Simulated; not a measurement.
**LiBeBO3 (P-1): the host for defect calculations**

Before any defect goes in: LiBeBO3 (P-1) at rest, and how it screens a charge.

Main program and level: unnamed code; plane-wave PAW DFT, PBEsol; relaxation of the host's cell and atoms; PAW set soft_1, in the first sound run; inputs show where later runs differ.

This is a report of a sequence of runs, with most program output left out.

**1. Set-up**

The cell holds 12 atoms: 2 Li, 2 Be, 2 B and 6 O. Its edges and angles: a = 4.638 Å, b = 4.707 Å, c = 6.007 Å, α = 68.0°, β = 72.6°, γ = 61.2°.

**2. Host cell relaxation**

Cell and atoms are relaxed together, until forces and stress fall under their thresholds.

The input, cell/input.yaml:

```yaml
crystal:
  lattice:
    - [4.637602, 0.0, 0.0]
    - [2.270963, 4.122615, 0.0]
    - [1.795878, 1.576697, 5.510993]
  atoms:
    - { symbol: Li, position: [0.743578, 0.13277, 0.66196] }
    - { symbol: Li, position: [0.256422, 0.86723, 0.33804] }
    - { symbol: Be, position: [0.355919, 0.726001, 0.845878] }
    - { symbol: Be, position: [0.644081, 0.273999, 0.154122] }
    - { symbol: B, position: [0.070534, 0.400587, 0.772218] }
    - { symbol: B, position: [0.929466, 0.599413, 0.227782] }
    - { symbol: O, position: [0.327776, 0.097712, 0.761344] }
    - { symbol: O, position: [0.672224, 0.902288, 0.238656] }
    - { symbol: O, position: [0.126557, 0.687149, 0.708795] }
    - { symbol: O, position: [0.873443, 0.312851, 0.291205] }
    - { symbol: O, position: [0.743055, 0.421849, 0.845512] }
    - { symbol: O, position: [0.256945, 0.578151, 0.154488] }
basis:
  ecutwfc: 420
  xc_grid: 2
hamiltonian:
  xc: pbesol
  pseudopotentials: { kind: paw, paw: { folder: soft_1 }, xc_functional: pbe }
kpoints:
  mp_grid: { grid: [7, 7, 5] }
scf:
  occupations: { method: fixed }
  max_iter: 100
relax:
  f_tol: 0.005
  max_steps: 60
  cell: {}
output:
  forces: true
  stress: true
checkpoint:
  write: "../cell.run"
  compress: false
  write_wavefunctions: false
  write_every: 100000
```

Launch:

```console
$ dft run input.yaml --threads 4 --pin off --max-ram 7536MiB --backend cpu --events-out ev --progress --plain --runs-dir out
```

It took 68 s on 4 threads of Arm Neoverse V1, shared host; peak memory 0.7 GiB.

Relaxation path:

| step | energy less that of the first step (eV) | largest force component (eV/Å) | pressure (GPa) | volume (Å³) |
| --- | --- | --- | --- | --- |
| 1 | 0.0000 | 0.1045 | -3.20 | 105.36 |
| 2 | -0.0300 | 0.0751 | -1.56 | 103.63 |
| 3 | -0.0457 | 0.0716 | 0.12 | 101.66 |
| 4 | -0.0463 | 0.0519 | 0.16 | 101.63 |
| 5 | -0.0462 | 0.1316 | 0.06 | 101.60 |
| 6 | -0.0467 | 0.0163 | 0.02 | 101.68 |
| 7 | -0.0469 | 0.0045 | -0.01 | 101.66 |
| 8 | -0.0469 | 0.0024 | 0.00 | 101.66 |
| 9 | -0.0389 | 0.0025 | -0.16 | 101.66 |
| 10 | -0.0399 | 0.0102 | 0.07 | 101.33 |
| 11 | -0.0397 | 0.0041 | 0.00 | 101.42 |
| 12* | -0.0390 | 0.0041 | 0.00 | 101.42 |

Relaxation steps marked * repeat the geometry before them on a plane-wave basis chosen anew for their cell, so energy and pressure can jump there. The log counts 2 steps on a newly chosen plane-wave basis, not all of them marked here; energy and pressure can jump at such steps. Relaxation step 5 was tried and not accepted.

Forces are held to the 2 operations that the run works with; a distortion that breaks them can't arise in this run.

| cell as run | before | after | change |
| --- | --- | --- | --- |
| a (Å) | 4.638 | 4.617 | -0.5 % |
| b (Å) | 4.707 | 4.675 | -0.7 % |
| c (Å) | 6.007 | 5.851 | -2.6 % |
| α (°) | 68.03 | 68.20 | +0.3 % |
| β (°) | 72.60 | 72.14 | -0.6 % |
| volume (Å³/atom) | 8.78 | 8.45 | -3.7 % |

The atoms that moved most (Å, as changes of fractional coordinates times the final cell):

| atom | dx | dy | dz | length |
| --- | --- | --- | --- | --- |
| O11 | -0.012 | -0.003 | -0.032 | 0.034 |
| O12 | 0.012 | 0.003 | 0.032 | 0.034 |
| O10 | 0.009 | -0.014 | 0.005 | 0.017 |
| O9 | -0.009 | 0.014 | -0.005 | 0.017 |
| B5 | -0.003 | 0.006 | -0.015 | 0.016 |
| B6 | 0.003 | -0.006 | 0.015 | 0.016 |
| O7 | 0.013 | 0.005 | -0.005 | 0.014 |
| O8 | -0.013 | -0.005 | 0.005 | 0.014 |

Numbers from this step:

| Quantity | Value |
| --- | --- |
| pressure | -0.003745 GPa |

The relaxation ends with a largest force component of 0.0041 eV/Å and a pressure of 0.00 GPa.

**3. Dielectric tensors of the host**

The response to a uniform electric field gives the electronic dielectric tensor.

This step: plane-wave PAW DFPT, PBEsol; dielectric tensors, Born charges and zone-centre modes of the host; PAW set soft_1.

The input, eps/input.yaml:

```yaml
crystal:
  lattice:
    - [4.6166804525, -0.0027601399, 0.0035763923]
    - [2.2582643997, 4.0928816265, -0.026123995]
    - [1.7910878136, 1.527510628, 5.3566230269]
  atoms:
    - { symbol: Li, position: [0.7432024804, 0.1300283407, 0.6627807204] }
    - { symbol: Li, position: [0.2567975196, 0.8699716593, 0.3372192796] }
    - { symbol: Be, position: [0.3570861289, 0.7273076179, 0.844051178] }
    - { symbol: Be, position: [0.6429138711, 0.2726923821, 0.155948822] }
    - { symbol: B, position: [0.0697097979, 0.4031234617, 0.7694927322] }
    - { symbol: B, position: [0.9302902021, 0.5968765383, 0.2305072678] }
    - { symbol: O, position: [0.3300569167, 0.0993402347, 0.7604547531] }
    - { symbol: O, position: [0.6699430833, 0.9006597653, 0.2395452469] }
    - { symbol: O, position: [0.1231853979, 0.6909226219, 0.7078896063] }
    - { symbol: O, position: [0.8768146021, 0.3090773781, 0.2921103937] }
    - { symbol: O, position: [0.742162756, 0.4232166775, 0.8396137456] }
    - { symbol: O, position: [0.257837244, 0.5767833225, 0.1603862544] }
basis:
  ecutwfc: 420
hamiltonian:
  xc: pbesol
  pseudopotentials: { kind: paw, paw: { folder: soft_1 }, xc_functional: pbe }
kpoints:
  mp_grid: { grid: [6, 6, 5] }
scf:
  occupations: { method: fixed }
  max_iter: 100
phonons:
  method: dfpt
  dielectric: true
  rigid_motions: translations
```

Run time: 3.9 min. Hardware: 4 threads; peak memory 1.6 GiB.

Electronic dielectric tensor:

```
 2.82 -0.01 -0.08
-0.01  2.88 -0.01
-0.08 -0.01  2.61
```

Static dielectric tensor:

```
 5.74 -0.09  0.01
-0.09  5.74  0.04
 0.01  0.04  6.81
```

The principal values of the electronic dielectric tensor are 2.58, 2.84 and 2.88. The principal values of the static dielectric tensor are 5.65, 5.83 and 6.81.

**4. Primitive cell on a dense mesh**

A dense mesh gives the host's converged energy, against which the supercell's sampling is tested.

This step: plane-wave PAW DFT, PBEsol; single point of the host's primitive cell on a dense mesh; PAW set soft_1.

dense/input.yaml, as its differences from eps/input.yaml of step 3:

```diff
@@ -20,2 +20,3 @@
   ecutwfc: 420
+  xc_grid: 2
 hamiltonian:
@@ -24,9 +25,5 @@
 kpoints:
-  mp_grid: { grid: [6, 6, 5] }
+  mp_grid: { grid: [7, 7, 5] }
 scf:
-  occupations: { method: fixed }
-  max_iter: 100
-phonons:
-  method: dfpt
-  dielectric: true
-  rigid_motions: translations
+  occupations: { method: fermi_dirac, width: 0.01 }
+  max_iter: 80
```

Elapsed: 7 s, on 4 threads; peak memory 0.62 GiB.

**5. Self-consistent run**

This step: plane-wave PAW DFT, PBEsol; single point of the defect-free supercell, a test of its k-points; PAW set soft_1.

System of this step: LiBeBO3 (P-1). The cell holds 96 atoms: 16 Li, 16 Be, 16 B and 48 O. Its edges and angles: a = 9.233 Å, b = 9.349 Å, c = 11.702 Å, α = 68.2°, β = 72.1°, γ = 61.1°.

The input, pristine.sampling/input.yaml:

```yaml
crystal:
  lattice:
    - [9.2333609051, -0.0055202797, 0.0071527846]
    - [4.5165287994, 8.185763253, -0.05224799]
    - [3.5821756271, 3.055021256, 10.7132460539]
  atoms:
    - { symbol: Li, position: [0.3716012402, 0.0650141704, 0.3313903602] }
    - { symbol: Li, position: [0.1283987598, 0.4349858296, 0.1686096398] }
    - { symbol: Be, position: [0.1785430644, 0.363653809, 0.422025589] }
    - { symbol: Be, position: [0.3214569356, 0.136346191, 0.077974411] }
    - { symbol: B, position: [0.034854899, 0.2015617308, 0.3847463661] }
    - { symbol: B, position: [0.465145101, 0.2984382692, 0.1152536339] }
    - { symbol: O, position: [0.1650284584, 0.0496701174, 0.3802273766] }
    - { symbol: O, position: [0.3349715416, 0.4503298826, 0.1197726234] }
    - { symbol: O, position: [0.061592699, 0.345461311, 0.3539448032] }
    - { symbol: O, position: [0.438407301, 0.154538689, 0.1460551969] }
    - { symbol: O, position: [0.371081378, 0.2116083388, 0.4198068728] }
    - { symbol: O, position: [0.128918622, 0.2883916612, 0.0801931272] }
    - { symbol: Li, position: [0.3716012402, 0.0650141704, 0.8313903602] }
    - { symbol: Li, position: [0.1283987598, 0.4349858296, 0.6686096398] }
    - { symbol: Be, position: [0.1785430644, 0.363653809, 0.922025589] }
    - { symbol: Be, position: [0.3214569356, 0.136346191, 0.577974411] }
    - { symbol: B, position: [0.034854899, 0.2015617308, 0.8847463661] }
    - { symbol: B, position: [0.465145101, 0.2984382692, 0.6152536339] }
    - { symbol: O, position: [0.1650284584, 0.0496701174, 0.8802273766] }
    - { symbol: O, position: [0.3349715416, 0.4503298826, 0.6197726235] }
    - { symbol: O, position: [0.061592699, 0.345461311, 0.8539448032] }
    - { symbol: O, position: [0.438407301, 0.154538689, 0.6460551968] }
    - { symbol: O, position: [0.371081378, 0.2116083388, 0.9198068728] }
    - { symbol: O, position: [0.128918622, 0.2883916612, 0.5801931272] }
    - { symbol: Li, position: [0.3716012402, 0.5650141704, 0.3313903602] }
    - { symbol: Li, position: [0.1283987598, 0.9349858296, 0.1686096398] }
    - { symbol: Be, position: [0.1785430644, 0.863653809, 0.422025589] }
    - { symbol: Be, position: [0.3214569356, 0.636346191, 0.077974411] }
    - { symbol: B, position: [0.034854899, 0.7015617308, 0.3847463661] }
    - { symbol: B, position: [0.465145101, 0.7984382692, 0.1152536339] }
[... 60 atom lines left out ...]
    - { symbol: O, position: [0.6650284584, 0.5496701174, 0.8802273766] }
    - { symbol: O, position: [0.8349715416, 0.9503298826, 0.6197726235] }
    - { symbol: O, position: [0.561592699, 0.845461311, 0.8539448032] }
    - { symbol: O, position: [0.938407301, 0.654538689, 0.6460551968] }
    - { symbol: O, position: [0.871081378, 0.7116083388, 0.9198068728] }
    - { symbol: O, position: [0.628918622, 0.7883916612, 0.5801931272] }
basis:
  ecutwfc: 420
  xc_grid: 2
hamiltonian:
  xc: pbesol
  pseudopotentials: { kind: paw, paw: { folder: soft_1 }, xc_functional: pbe }
kpoints:
  mp_grid: { grid: [1, 1, 1], shift: [0.25, 0.25, 0.25] }
scf:
  occupations: { method: fermi_dirac, width: 0.01 }
  max_iter: 80
```

Run time: 5.9 s. Hardware: 4 threads; peak memory 1.5 GiB.

Numbers from this step:

```
energy over dense mesh : 3.90e-4 eV/atom
```

**6. Defect free supercell relaxed from its symmetric sites**

This cell, the one that will hold the defects, is built from the relaxed host. Its coarser k-points can move the atoms a little, so it is relaxed from the symmetric sites, as the reference for the test of stability.

This step: plane-wave PAW DFT, PBEsol; relaxation of the defect-free supercell from its symmetric sites; PAW set soft_1.

pristine.symmetric/input.yaml, as its differences from pristine.sampling/input.yaml of step 5:

```diff
@@ -54 +54,12 @@
   max_iter: 80
+output:
+  forces: true
+relax:
+  f_tol: 0.01
+  max_steps: 60
+  escape_saddle: false
+checkpoint:
+  write: "../pristine.symmetric.run"
+  compress: false
+  write_wavefunctions: false
+  write_every: 100000
```

Elapsed: 12 s, on 4 threads; peak memory 1.6 GiB; 44 s of CPU time.

No atom moved by 0.005 Å in the relaxation.

**7. Defect free supercell relaxed from displaced atoms**

This step: plane-wave PAW DFT, PBEsol; relaxation of the defect-free supercell from random displacements, a test of the host's stability; PAW set soft_1.

pristine.rattled/input.yaml, as its differences from pristine.symmetric/input.yaml of step 6:

```diff
@@ -58,6 +58,6 @@
   f_tol: 0.01
-  max_steps: 60
-  escape_saddle: false
+  max_steps: 120
+  random_displacement: { amplitude: 0.08, seed: 4218 }
 checkpoint:
-  write: "../pristine.symmetric.run"
+  write: "../pristine.rattled.run"
   compress: false
```

It took 54 s on 4 threads; peak memory 1.5 GiB; 3.4 min of CPU time.

Step by step:

| step | energy less that of the first step (eV) | largest force component (eV/Å) |
| --- | --- | --- |
| 1 | 0.0000 | 7.0416 |
| 2 | -4.6073 | 3.7610 |
| 3 | -6.8604 | 0.0808 |
| 4 | -6.8728 | 0.0207 |
| 5 | -6.8736 | 0.0040 |

The relaxation ends 72 meV an atom lower than the displaced start, with a largest force component of 0.0040 eV/Å.

**8. Results**

```json
{
 "primitive cell vectors, lengths": "4.617, 4.675, 5.851 Å",
 "electronic dielectric constant": "principal values (2.58, 2.84, 2.88)",
 "static dielectric constant": "principal values (5.65, 5.83, 6.81)",
 "gap on the k-mesh of the response run (PBEsol)": "6.14 eV",
 "supercell relaxed in its symmetry less the displaced and relaxed one": "0.000 eV",
 "energy an atom at one point at (¼, ¼, ¼) less that on the dense mesh": "0.000 eV"
}
```

Step 7: The energy fell by 6.874 eV from the randomly displaced start; the atoms end within 0.005 Å of the sites as typed, once the mean shift is taken out. The displaced cell ends within 0.01 eV of the symmetric one relaxed in its symmetry, so no lower structure shows in this supercell. The k-mesh can miss the band edges, so this gap is an upper bound at this level. All at zero temperature.

[Logs are printed without paths, hosts, clocks, repeated set-up lines and the standing remarks that a program may print on its own settings, such as how far it seeks lower states.]

[Hosts, paths, dates, database ids (printed as entryN), source tags and the programs' standing remarks are cut or masked in the printed files.]

[Runs of the host that timed out are not shown.]

[For some hosts the program warned that the k-mesh of the response run may be too coarse for force constants and the static dielectric constant; such warnings are not always shown.]
